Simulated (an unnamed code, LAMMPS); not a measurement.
**Glassy 32SiO2-46B2O3-11MgO-11CaO (mol %) (137 atoms) in motion**

Aim: follow glassy 32SiO2-46B2O3-11MgO-11CaO (mol %) (137 atoms) for a short time with forces from DFT, then look at structure and electrons in the last frame.

Method: Kohn-Sham DFT, revPBE, PAW (set soft_2), plane waves, in the unnamed code.

Report form: the programs' logs are mostly left out.

**1. The starting structure**

The cell holds 137 atoms: 12 Si, 34 B, 4 Mg, 4 Ca and 83 O. Its edges and angles: a = 11.515 Å, b = 11.515 Å, c = 11.515 Å, α = 90.0°, β = 90.0°, γ = 90.0°. 137 atoms (12 Si, 34 B, 4 Mg, 4 Ca, 83 O) placed at random at 2.18 g/cm³, melted at 3000 K for 20 ps at fixed volume with the Buckingham and Coulomb pair potential of Guillot and Sator (Geochim. Cosmochim. Acta 71, 1249 (2007)) with the boron terms of Wang et al. (J. Non-Cryst. Solids 498, 294 (2018)). Quenched from 3000 K to 300 K at 300 K/ps and fixed volume, held 10 ps at zero pressure.

Limits known from the start: The quench rate of 300 K/ps is many orders above laboratory rates, so the cell is likely richer in defects and strain than a real sample. The network of bonds at the start is that of the classical potential that made the cell. Only the Γ point is sampled, in a cell whose shortest periodic width is 12 Å.

**2. Making the structure**

A classical potential makes the cell.

This step: classical MD, Buckingham and Coulomb pair potential of Guillot and Sator (Geochim. Cosmochim. Acta 71, 1249 (2007)) with the boron terms of Wang et al. (J. Non-Cryst. Solids 498, 294 (2018)) (LAMMPS 22 Jul 2025 - Update 4).

in.lmp

```
# melt-quench of Si12B34Mg4Ca4O83
units metal
atom_style charge
boundary p p p
region box block 0 12.0359 0 12.0359 0 12.0359
create_box 5 box
mass 1 28.0850   # Si
mass 2 10.8100   # B
mass 3 24.3050   # Mg
mass 4 40.0780   # Ca
mass 5 15.9990   # O
create_atoms 1 random 12 37743 NULL overlap 1.5 maxtry 2000
create_atoms 2 random 34 37750 NULL overlap 1.5 maxtry 2000
create_atoms 3 random 4 37757 NULL overlap 1.5 maxtry 2000
create_atoms 4 random 4 37764 NULL overlap 1.5 maxtry 2000
create_atoms 5 random 83 37771 NULL overlap 1.5 maxtry 2000
pair_style buck/coul/long 9.0
pair_coeff * * 0.0 1.0 0.0
pair_coeff 1 5 50306.10 0.161 46.2978   # Si-O
pair_coeff 2 5 206941.81 0.124 35.0018   # B-O
pair_coeff 3 5 32652.64 0.178 27.281   # Mg-O
pair_coeff 4 5 155667.70 0.178 42.2597   # Ca-O
pair_coeff 5 5 9022.79 0.265 85.0921   # O-O
pair_coeff 2 2 484.40 0.35 0.0   # B-B
pair_coeff 1 2 337.70 0.29 0.0   # Si-B
set type 1 charge 1.89
set type 2 charge 1.4175
set type 3 charge 0.945
set type 4 charge 0.945
set type 5 charge -0.945
kspace_style pppm 1.0e-4
neigh_modify delay 0 every 1 check yes
thermo_style custom step time temp pe press density
thermo_modify norm yes
# [... 17 lines left out ...]
fix md all nvt temp 3000 300 0.1
run 9000 post no
unfix md
thermo 3333
fix md all npt temp 300 300 0.1 iso 0 0 1
run 10000 post no
unfix md
write_dump all custom glass.dump id type xs ys zs modify sort id
```

On the command line:

```
$ lmp -in in.lmp -log none -nocite
```

**3. Single point at the start**

The forces at the start show how far the geometry lies from a minimum of this functional.

input.yaml

```yaml
crystal:
  lattice:
    - [11.51485, 0.0, 0.0]
    - [0.0, 11.51485, 0.0]
    - [0.0, 0.0, 11.51485]
  atoms:
    - { symbol: Si, position: [0.08603, 0.72339, 0.70886] }
    - { symbol: Si, position: [0.49563, 0.88716, 0.87874] }
    - { symbol: Si, position: [0.55549, 0.32405, 0.82119] }
    - { symbol: Si, position: [0.24921, 0.33676, 0.30307] }
    - { symbol: Si, position: [0.64918, 0.82438, 0.46849] }
    - { symbol: Si, position: [0.45824, 0.70847, 0.03713] }
    - { symbol: Si, position: [0.00396, 0.36882, 0.60432] }
    - { symbol: Si, position: [0.78096, 0.23918, 0.88233] }
    - { symbol: Si, position: [0.73594, 0.62124, 0.30547] }
    - { symbol: Si, position: [0.33396, 0.10019, 0.0719] }
    - { symbol: Si, position: [0.3891, 0.89716, 0.44912] }
    - { symbol: Si, position: [0.30008, 0.56183, 0.43305] }
    - { symbol: B, position: [0.6599, 0.84667, 0.70687] }
    - { symbol: B, position: [0.01795, 0.21316, 0.87532] }
    - { symbol: B, position: [0.81471, 0.3849, 0.27516] }
    - { symbol: B, position: [0.48388, 0.61352, 0.26137] }
    - { symbol: B, position: [0.54642, 0.50028, 0.9826] }
    - { symbol: B, position: [0.87774, 0.73619, 0.11517] }
    - { symbol: B, position: [0.69967, 0.3427, 0.08409] }
    - { symbol: B, position: [0.52025, 0.11643, 0.9605] }
    - { symbol: B, position: [0.30576, 0.6734, 0.84464] }
    - { symbol: B, position: [0.19639, 0.9136, 0.97651] }
    - { symbol: B, position: [0.88332, 0.81264, 0.76963] }
    - { symbol: B, position: [0.23395, 0.32902, 0.71128] }
    - { symbol: B, position: [0.85836, 0.97538, 0.42175] }
    - { symbol: B, position: [0.12531, 0.74835, 0.1498] }
    - { symbol: B, position: [0.99773, 0.98983, 0.87306] }
    - { symbol: B, position: [0.20633, 0.7617, 0.37622] }
    - { symbol: B, position: [0.84535, 0.19034, 0.54033] }
    - { symbol: B, position: [0.41569, 0.58929, 0.65278] }
    - { symbol: B, position: [0.02376, 0.2709, 0.24363] }
    - { symbol: B, position: [0.37692, 0.96832, 0.69846] }
    [... 99 atom lines left out ...]
    - { symbol: O, position: [0.1492, 0.62961, 0.11901] }
    - { symbol: O, position: [0.37105, 0.89768, 0.79997] }
    - { symbol: O, position: [0.49021, 0.84346, 0.01697] }
    - { symbol: O, position: [0.33751, 0.69395, 0.9575] }
    - { symbol: O, position: [0.92212, 0.92343, 0.79441] }
    - { symbol: O, position: [0.95807, 0.71794, 0.77673] }
kpoints:
  mp_grid: { grid: [1, 1, 1] }
hamiltonian:
  xc: revpbe
scf:
  occupations: { method: fixed }
output:
  forces: true
```

On the command line:

```
$ dft run input.yaml --threads 4 --pin off --max-ram 8192MiB --backend cpu --events-out ev --progress --plain --runs-dir out
```

The job ended after 17 s (4 threads of Arm Neoverse V2, shared host; peak memory 2.1 GiB; 64 s of CPU time).

Numbers from this run:

```
free energy            : -75290.9236 eV
free energy per atom   : -549.5688 eV/atom
SCF cycles             : 10
r.m.s. force component : 1.174 eV/Å
longest force          : 4.631 eV/Å
Fermi energy           : 4.964 eV
```

The r.m.s. force component of 1.2 eV/Å sets the starting point.

Length of the force by element:

| element | coordination | atoms | mean length of the force (eV/Å) | spread | least | most |
| --- | --- | --- | --- | --- | --- | --- |
| B | all | 34 | 2.43 | 0.880 | 0.511 | 4.63 |
| Ca | all | 4 | 0.895 | 0.363 | 0.409 | 1.43 |
| Mg | all | 4 | 1.18 | 0.371 | 0.778 | 1.62 |
| O | all | 83 | 1.62 | 0.687 | 0.369 | 3.71 |
| Si | all | 12 | 2.25 | 0.972 | 0.608 | 3.85 |

**4. Dynamics started at 400 K**

A Nosé–Hoover thermostat steers the temperature while disturbing the dynamics little. The time step is 1.0 fs.

Changes to input.yaml since step 3:

```diff
@@ -15 +15,8 @@
   forces: true
+md:
+  timestep: 1.0
+  n_steps: 158
+  ensemble: nvt_nose_hoover
+  temperature: 400
+  initial_velocities: maxwell_boltzmann
+  seed: 9063
```

It took 28 min on 4 threads; peak memory 2.2 GiB.

The program notes that it switched symmetry off.

The trajectory, sampled:

| time (fs) | T (K) | potential (meV/atom) | conserved (meV/atom) |
| --- | --- | --- | --- |
| 0.0 | 400 | 0.0 | 0.00 |
| 11.0 | 498 | -12.7 | -0.05 |
| 21.0 | 495 | -12.7 | -0.05 |
| 32.0 | 546 | -20.1 | -0.07 |
| 42.0 | 560 | -23.3 | -0.08 |
| 53.0 | 540 | -22.8 | -0.11 |
| 63.0 | 569 | -28.8 | -0.14 |
| 74.0 | 492 | -21.1 | -0.09 |
| 84.0 | 538 | -29.0 | -0.13 |
| 95.0 | 506 | -26.7 | -0.11 |
| 105.0 | 528 | -30.9 | -0.10 |
| 116.0 | 520 | -31.6 | -0.09 |
| 126.0 | 542 | -36.1 | -0.11 |
| 137.0 | 540 | -37.9 | -0.11 |
| 147.0 | 501 | -34.7 | -0.10 |
| 158.0 | 509 | -38.0 | -0.13 |

Mean square displacement from the first frame to the last: Si 0.12 Å², B 0.15 Å², Mg 0.34 Å², Ca 0.21 Å², O 0.23 Å².

Table of mean square displacement by time lag:

| time lag (fs) | B (Å²) | Ca (Å²) | Mg (Å²) | O (Å²) | Si (Å²) |
| --- | --- | --- | --- | --- | --- |
| 1.0 | 1.2e-4 | 2.3e-5 | 7.8e-5 | 8.1e-5 | 4.2e-5 |
| 7.0 | 0.00535 | 0.00111 | 0.00381 | 0.00381 | 0.00195 |
| 10.0 | 0.00972 | 0.00223 | 0.00771 | 0.00741 | 0.00376 |
| 17.0 | 0.0193 | 0.00626 | 0.0214 | 0.0184 | 0.00901 |
| 23.0 | 0.0250 | 0.0111 | 0.0369 | 0.0292 | 0.0135 |
| 30.0 | 0.0303 | 0.0181 | 0.0572 | 0.0425 | 0.0184 |
| 33.0 | 0.0325 | 0.0214 | 0.0659 | 0.0483 | 0.0205 |
| 40.0 | 0.0373 | 0.0298 | 0.0851 | 0.0621 | 0.0256 |
| 46.0 | 0.0420 | 0.0375 | 0.0992 | 0.0737 | 0.0301 |
| 49.0 | 0.0453 | 0.0415 | 0.105 | 0.0795 | 0.0322 |
| 56.0 | 0.0558 | 0.0510 | 0.118 | 0.0931 | 0.0366 |
| 62.0 | 0.0660 | 0.0592 | 0.126 | 0.105 | 0.0398 |
| 69.0 | 0.0768 | 0.0690 | 0.134 | 0.118 | 0.0433 |
| 72.0 | 0.0807 | 0.0731 | 0.137 | 0.123 | 0.0449 |
| 79.0 | 0.0884 | 0.0829 | 0.144 | 0.136 | 0.0495 |

Over the second half of 158 fs the temperature averages 527 K with swings of 23 K r.m.s. The conserved energy stays within 0.15 meV/atom, peak to peak. From first frame to last Mg has the largest mean square displacement, 0.34 Å² at the end; the farthest move is 1.09 Å. The mean temperature of 527 K lies well off the 400 K of the input, so the thermostat hasn't yet brought the run to equilibrium. The count of bonds goes from 213 in the first frame to 210 in the last, by one set of cutoffs: 8 pairs passed out of them and 5 came within. The run spans 0.16 ps, too short for its means to be equilibrium values.

**5. Local order late in the run**

The g(r) is a mean over the second half; what follows it is taken at the last frame.

Bonds before and after, by the cutoffs listed below:

| pair | bonds before | bonds after | mean before (Å) | mean after (Å) | spread before (Å) | spread after (Å) |
| --- | --- | --- | --- | --- | --- | --- |
| O-B | 113 | 112 | 1.428 | 1.428 | 0.050 | 0.075 |
| O-Si | 48 | 48 | 1.629 | 1.643 | 0.032 | 0.046 |
| O-Ca | 27 | 25 | 2.578 | 2.496 | 0.170 | 0.228 |
| O-Mg | 25 | 25 | 2.250 | 2.208 | 0.210 | 0.202 |

Density 2.49 g/cm³, 11.14 Å³ an atom.

Mean of 15 frames. g(r), total and by pair (bins of 0.2 Å):

| r (Å) | total | O-O | O-B | O-Si | O-Ca | O-Mg | B-B |
| --- | --- | --- | --- | --- | --- | --- | --- |
| 1.20 | 0.06 | 0.00 | 0.19 | 0.00 | 0.00 | 0.00 | 0.00 |
| 1.40 | 3.04 | 0.00 | 10.12 | 0.00 | 0.00 | 0.00 | 0.00 |
| 1.60 | 1.54 | 0.00 | 1.61 | 9.93 | 0.00 | 0.00 | 0.00 |
| 1.80 | 0.13 | 0.00 | 0.06 | 0.94 | 0.00 | 0.42 | 0.00 |
| 2.00 | 0.13 | 0.00 | 0.02 | 0.00 | 0.09 | 3.38 | 0.00 |
| 2.20 | 0.33 | 0.40 | 0.04 | 0.02 | 1.37 | 3.44 | 0.00 |
| 2.40 | 1.44 | 3.25 | 0.01 | 0.02 | 2.88 | 1.74 | 0.88 |
| 2.60 | 1.09 | 1.82 | 0.06 | 0.15 | 1.70 | 0.49 | 3.21 |
| 2.80 | 0.88 | 1.10 | 0.32 | 0.15 | 1.20 | 0.34 | 1.25 |
| 3.00 | 0.77 | 0.73 | 0.77 | 0.50 | 0.57 | 0.58 | 0.22 |
| 3.20 | 0.86 | 0.65 | 1.23 | 0.76 | 0.80 | 0.44 | 0.20 |
| 3.40 | 1.06 | 0.80 | 1.42 | 1.40 | 1.08 | 0.82 | 0.32 |
| 3.60 | 1.16 | 0.75 | 1.73 | 1.56 | 0.99 | 1.01 | 0.83 |
| 3.80 | 1.10 | 0.78 | 1.48 | 1.52 | 0.52 | 1.55 | 1.01 |
| 4.00 | 1.11 | 0.91 | 1.32 | 1.40 | 0.67 | 1.54 | 1.14 |
| 4.20 | 0.96 | 1.04 | 0.83 | 0.92 | 0.79 | 1.06 | 1.27 |
| 4.40 | 1.03 | 1.13 | 0.76 | 0.93 | 1.57 | 1.04 | 1.48 |
| 4.60 | 1.07 | 1.35 | 0.75 | 0.86 | 1.25 | 0.75 | 1.51 |
| 4.80 | 1.08 | 1.29 | 0.88 | 0.93 | 1.22 | 0.86 | 1.31 |
| 5.00 | 1.03 | 1.08 | 0.96 | 0.84 | 1.32 | 0.97 | 1.21 |
| 5.20 | 0.94 | 0.90 | 1.03 | 0.82 | 0.88 | 0.88 | 0.89 |
| 5.40 | 0.94 | 0.85 | 1.15 | 0.87 | 0.73 | 0.85 | 0.73 |
| 5.60 | 0.95 | 0.87 | 1.12 | 1.13 | 0.68 | 0.75 | 0.59 |

Bonds by pair of elements; cutoffs follow the first minimum of g(r), held within bounds set by covalent radii, and pairs that aren't listed don't count as bonded:

| pair A-B | cutoff (Å) | bonds | mean length (Å) | spread (Å) | shortest (Å) | B about A | A about B |
| --- | --- | --- | --- | --- | --- | --- | --- |
| O-B | 1.83 | 112 | 1.43 | 0.075 | 1.31 | 1.35 | 3.29 |
| O-Si | 2.08 | 48 | 1.64 | 0.046 | 1.54 | 0.578 | 4 |
| O-Ca | 2.98 | 25 | 2.50 | 0.228 | 2.12 | 0.301 | 6.25 |
| O-Mg | 2.73 | 25 | 2.21 | 0.202 | 1.83 | 0.301 | 6.25 |

How many atoms have how many bonded neighbours:

| element | mean | 2 | 3 | 4 | 5 | 6 | 7 | 8 |
| --- | --- | --- | --- | --- | --- | --- | --- | --- |
| B | 3.29 | 0 | 24 | 10 | 0 | 0 | 0 | 0 |
| Ca | 6.25 | 0 | 0 | 1 | 0 | 1 | 1 | 1 |
| Mg | 6.25 | 0 | 0 | 0 | 1 | 1 | 2 | 0 |
| O | 2.53 | 44 | 34 | 5 | 0 | 0 | 0 | 0 |
| Si | 4 | 0 | 0 | 12 | 0 | 0 | 0 | 0 |

Bond angles, per cent of each kind in bins of 5°:

| angle (°) | O-B-O | O-Si-O | O-Ca-O | O-Mg-O | B-O-Si |
| --- | --- | --- | --- | --- | --- |
| 45–50 | 0.0 | 0.0 | 2.9 | 0.0 | 0.0 |
| 50–55 | 0.0 | 0.0 | 2.9 | 0.0 | 0.0 |
| 55–60 | 0.0 | 0.0 | 8.6 | 7.5 | 0.0 |
| 60–65 | 0.0 | 0.0 | 1.4 | 6.0 | 0.0 |
| 65–70 | 0.0 | 0.0 | 0.0 | 4.5 | 0.0 |
| 70–75 | 0.0 | 0.0 | 7.1 | 7.5 | 0.0 |
| 75–80 | 0.0 | 0.0 | 2.9 | 7.5 | 0.0 |
| 80–85 | 0.0 | 0.0 | 8.6 | 7.5 | 0.0 |
| 85–90 | 0.0 | 0.0 | 7.1 | 1.5 | 0.0 |
| 90–95 | 0.8 | 0.0 | 2.9 | 10.4 | 0.0 |
| 95–100 | 3.0 | 6.9 | 7.1 | 6.0 | 0.0 |
| 100–105 | 6.8 | 16.7 | 7.1 | 4.5 | 0.0 |
| 105–110 | 15.9 | 31.9 | 2.9 | 3.0 | 5.4 |
| 110–115 | 23.5 | 27.8 | 1.4 | 0.0 | 0.0 |
| 115–120 | 22.7 | 9.7 | 8.6 | 3.0 | 13.5 |
| 120–125 | 15.9 | 6.9 | 1.4 | 4.5 | 10.8 |
| 125–130 | 9.1 | 0.0 | 4.3 | 6.0 | 13.5 |
| 130–135 | 1.5 | 0.0 | 8.6 | 3.0 | 13.5 |
| 135–140 | 0.0 | 0.0 | 2.9 | 4.5 | 13.5 |
| 140–145 | 0.8 | 0.0 | 4.3 | 0.0 | 8.1 |
| 145–150 | 0.0 | 0.0 | 0.0 | 9.0 | 5.4 |
| 150–155 | 0.0 | 0.0 | 4.3 | 3.0 | 8.1 |
| 155–160 | 0.0 | 0.0 | 1.4 | 1.5 | 8.1 |
| 160–165 | 0.0 | 0.0 | 1.4 | 0.0 | 0.0 |

Bond angles (no mean is given where the spread exceeds 20°):

| angle | count | mean (°) | spread (°) |
| --- | --- | --- | --- |
| O-B-O | 132 | 115 | 8.6 |
| O-Si-O | 72 | 109 | 6.3 |
| O-Ca-O | 70 | - | - |
| O-Mg-O | 67 | - | - |
| B-O-Si | 37 | 133 | 13.7 |

Oxygen atoms by the number of network formers (Si, P, Ge, B, Al, As, Ga) bound to them:

| network formers bound to O | O atoms | per cent |
| --- | --- | --- |
| 0 | 0 | 0 |
| 1 | 6 | 7.2 |
| 2 | 77 | 92.8 |

Network units: each former by its oxygen neighbours and how many of them bridge to another former:

| former | O neighbours | bridging O | atoms |
| --- | --- | --- | --- |
| Si | 4 | 3 | 1 |
| Si | 4 | 4 | 11 |
| B | 3 | 2 | 4 |
| B | 3 | 3 | 20 |
| B | 4 | 3 | 1 |
| B | 4 | 4 | 9 |

Bond length by coordination (bonds to H left out):

| element | coordination | atoms | mean bond length (Å) |
| --- | --- | --- | --- |
| B | 3 | 24 | 1.39 |
| B | 4 | 10 | 1.50 |
| Ca | 4 | 1 | 2.40 |
| Ca | 6 | 1 | 2.50 |
| Ca | 7 | 1 | 2.45 |
| Ca | 8 | 1 | 2.59 |
| Mg | 5 | 1 | 2.07 |
| Mg | 6 | 1 | 2.27 |
| Mg | 7 | 2 | 2.23 |
| O | 2 | 44 | 1.49 |
| O | 3 | 34 | 1.82 |
| O | 4 | 5 | 1.98 |

Rings of the network by King's shortest-path rule, up to 12 atoms, one path for each pair of neighbours; H, halogens, alkali and alkaline-earth atoms are left out, and the last column divides by all other atoms, bonded or not:

| ring size (atoms) | rings | per network atom |
| --- | --- | --- |
| 8 | 2 | 0.016 |
| 10 | 6 | 0.047 |
| 12 | 9 | 0.07 |

For some of the pairs, g(r) has its first main peak near 2.4 Å (O-O), 1.4 Å (O-B), 1.6 Å (O-Si), 2.4 Å (O-Ca), 2.1 Å (O-Mg) and 2.6 Å (B-B). Counting bonds as in the table, 71 % of B atoms have 3, 50 % of Mg atoms have 7 and 53 % of O atoms have 2 bonded neighbours. The O-B-O angle averages 115° with a spread of 9°. 93 % of the oxygens bridge two formers (Si and B) and 7 % are non-bridging. The commonest B unit has 3 oxygens, 3 of them shared with other formers (20 of 34 atoms). Rings of 12 atoms are the most common (53 % of those counted); sizes run from 8 to 12, where the search stops.

(Continued in part 2 of 2.)

[Logs are printed without paths, hosts, clocks, repeated set-up lines and the standing remarks that a program may print on its own settings, such as how far it seeks lower states.]

[Hosts, paths, dates, database ids (printed as entryN), source tags and the programs' standing remarks are cut or masked in the printed files.]
